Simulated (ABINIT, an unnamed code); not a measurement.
# SrTiO3 (Tausonite): Bethe-Salpeter spectra with ABINIT, part 3 of 3

Aim: follow the lowest exciton of SrTiO3 (Tausonite) as the mesh is refined.

ABINIT 10.8.3 and the unnamed code; PBE and many-body steps on it, plane waves. Known limits of the many-body steps: not at the basis limit; no spin-orbit coupling; coarse k mesh; bindings not settled in the k mesh.

So far. Step 10 (Empty states on the mesh, 8×8×8 mesh, 37 bands): On this mesh the gap is 1.939 eV.

### Step 11. Denser, shifted k mesh (8×8×8)

This step: Bethe-Salpeter equation on PBE with a scissors shift, plane waves, norm-conserving pseudopotentials.

The input, run.abi:

```
acell 3*1.0 Angstrom
rprim 
  3.905280000000 0.000000000000 0.000000000000
  0.000000000000 3.905280000000 0.000000000000
  0.000000000000 0.000000000000 3.905280000000
ntypat 3
znucl 38 22 8
natom 5
typat 1 2 3 3 3
xred 
  0.500000000000 0.500000000000 0.500000000000
  0.000000000000 0.000000000000 0.000000000000
  0.500000000000 0.000000000000 0.000000000000
  0.000000000000 0.500000000000 0.000000000000
  0.000000000000 0.000000000000 0.500000000000
pp_dirpath "pseudos"
pseudos "Sr.upf, Ti.upf, O.upf"
ecut 38
ngkpt 8 8 8
nshiftk 1
shiftk 0.11 0.21 0.31
kptopt 3
chksymbreak 0
istwfk *1
occopt 1
irdwfk 1
optdriver 99
bs_calctype 1
mbpt_sciss 1.573 eV
bs_loband 18
nband 24
bs_exchange_term 1
bs_coulomb_term 21
bs_coupling 0
bs_algorithm 2
bs_freq_mesh 0 10 0.1 eV
zcut 0.15 eV
ecuteps 3
ecutwfn 19
inclvkb 2
mdf_epsinf 6.24
irdden 1
bs_haydock_niter 300
bs_haydock_tol -0.02 0
indata_prefix "in"
outdata_prefix "out"
tmpdata_prefix "tmp"
```

The run is started by

```
> OMP_NUM_THREADS=1 mpirun -n 8 abinit run.abi > log
```

Numbers of over 12 decimals in the logs are rounded to 6 here.

What it wrote:

```text
.Version 10.8.3 of ABINIT. v10.8.2 released Aug 2026.

 Symmetries : space group Pm -3 m (#221); Bravais cP (primitive cubic)
[... echo of the input left out ...]
== DATASET  1 ==================================================================
-   mpi_nproc: 8, omp_nthreads: 1 (-1 if OMP is not activated)

--- !DatasetInfo
iteration_state: {dtset: 1, }
dimensions: {natom: 5, nkpt: 512, mband: 24, nsppol: 1, nspinor: 1, nspden: 1, mpw: 1612, }
cutoff_energies: {ecut:  19.0, pawecutdg:  -1.0, }
[...]
0.1000   3.4865   0.0049   2.7974   0.0017   3.0502   0.0026
   0.2000   3.4914   0.0099   2.7991   0.0034   3.0528   0.0051
[...]
0.8000   3.5947   0.0440   2.8335   0.0141   3.1052   0.0217
   0.9000   3.6260   0.0511   2.8436   0.0161   3.1206   0.0248

== END DATASET(S) ==============================================================
================================================================================

 -outvars: echo values of variables after computation  --------
           etotal      0.0000000000E+00
            nband          24
             nkpt         512
          spgroup         221
 [... the other variables as echoed above ...]

 Calculation completed.
```

This step gave:

| Property | Result |
| --- | --- |
| direct gap of the transition levels | 3.882 eV |
| transitions in the window | 6144 |
| Coulomb term of one mesh cell | 0.2098 eV |

The ε₂ has structure finer than the step of the table below, so its rows give means over 0.5 eV, whole bins alone (the curve runs from 0 to 10 eV). Peaks (eV: height): BSE 5.30: 7.10, 6.30: 4.20; no electron-hole interaction 6.00: 6.94; Kohn-Sham, no shift 4.40: 6.97.

Mean over the three Cartesian directions of q; broadening 0.15 eV; transition window only. Limits: finite bands, cutoff and mesh; no spin-orbit coupling; exciton not shown settled in the k mesh. The ε₂ by photon energy; means over each step:

```
photon energy (eV)     BSE  no electron-hole interaction  Kohn-Sham, no shift
               0.5  0.0131                       0.00864               0.0260
               1.0  0.0283                        0.0183               0.0600
               1.5  0.0487                        0.0302                0.121
               2.0  0.0804                        0.0468                0.327
               2.5   0.141                        0.0730                 1.38
               3.0   0.310                         0.123                 2.76
               3.5    1.54                         0.280                 3.66
               4.0    3.84                          1.17                 5.06
               4.5    3.85                          2.62                 6.19
               5.0    5.90                          3.54                 4.05
               5.5    5.50                          4.74                 2.85
               6.0    3.30                          6.36                 2.17
               6.5    3.18                          4.28                 1.89
               7.0    1.74                          3.01                 1.13
               7.5    1.29                          2.25                0.560
               8.0   0.948                          1.95                0.194
               8.5   0.555                          1.28               0.0814
               9.0   0.295                         0.607               0.0525
               9.5  0.0941                         0.238               0.0380
```

### Step 12. The runs together

```
                                   run   mesh  transitions  broadening (eV)  direct gap (eV)  lowest state (eV)  binding (eV)  mesh cell's term (eV)  tallest peak (eV)  height
RPA with local fields (no direct term)  4×4×4         2304             0.15            3.836                  -             -                      -               6.10    11.0
                       model screening  4×4×4         2304             0.15            3.836                  -             -                  0.420               5.10    11.7
        denser, shifted k mesh (6×6×6)  6×6×6         6480             0.15            3.916                  -             -                  0.280               5.00    7.46
        denser, shifted k mesh (8×8×8)  8×8×8         6144             0.15            3.882                  -             -                  0.210               5.30    7.10
```

### Step 13. Results

```
RPA with local fields (no direct term) : tallest peak 6.1 eV
model screening                        : tallest peak 5.1 eV
denser, shifted k mesh (6×6×6)         : tallest peak 5.0 eV
denser, shifted k mesh (8×8×8)         : tallest peak 5.3 eV
```

Model screening, against «RPA with local fields (no direct term)»: the tallest peak goes from 6.10 eV to 5.10 eV (keys changed: bs_coulomb_term, irdscr, mdf_epsinf and irdden). Denser, shifted k mesh (6×6×6), against «model screening (4×4×4)»: the tallest peak goes from 5.10 eV to 5.00 eV (keys changed: ngkpt, shiftk, kptopt, bs_loband, ecuteps and the band window). Denser, shifted k mesh (8×8×8), against «denser, shifted k mesh (6×6×6)»: the tallest peak goes from 5.00 eV to 5.30 eV (keys changed: ngkpt, bs_loband, nband and the band window). A rigid shift treats all transitions alike. In the G0W0 table the openings from the upper filled bands to the empty bands at the same k run from +1.58 to +1.89 eV (median +1.74), where the shift is +1.57 eV, so peaks stand off by such differences. Lines within a few meV of each other can be one level split by numerical noise, or distinct levels. Screening is static and electronic alone, and only transitions inside the band window count. The 4×4×4 mesh is coarse for this cell, which bears on the long-range parts of exchange and screening. The many-body steps are scalar-relativistic: spin-orbit coupling is not in them.

[Paths, hosts, dates, memory and timing lines, banners, echoed tables and standing remarks are left out of the program output.]

[Logs are printed without paths, hosts, clocks, repeated set-up lines and the standing remarks that a program may print on its own settings, such as how far it seeks lower states.]

[Runs of the session that timed out or met a known fault of the program may be left out.]

[Hosts, paths, dates, database ids (printed as entryN), source tags and the programs' standing remarks are cut or masked in the printed files.]

[G0W0 gaps are taken among the corrected bands and points alone; a level outside them can change the order at an edge.]

[Where the unnamed code stands beside ABINIT at settings called matched, ABINIT's density can come from a denser mesh and the files from another edition; pairs whose starting gaps differed by over 0.03 eV were left out, so agreement reads better than it is.]
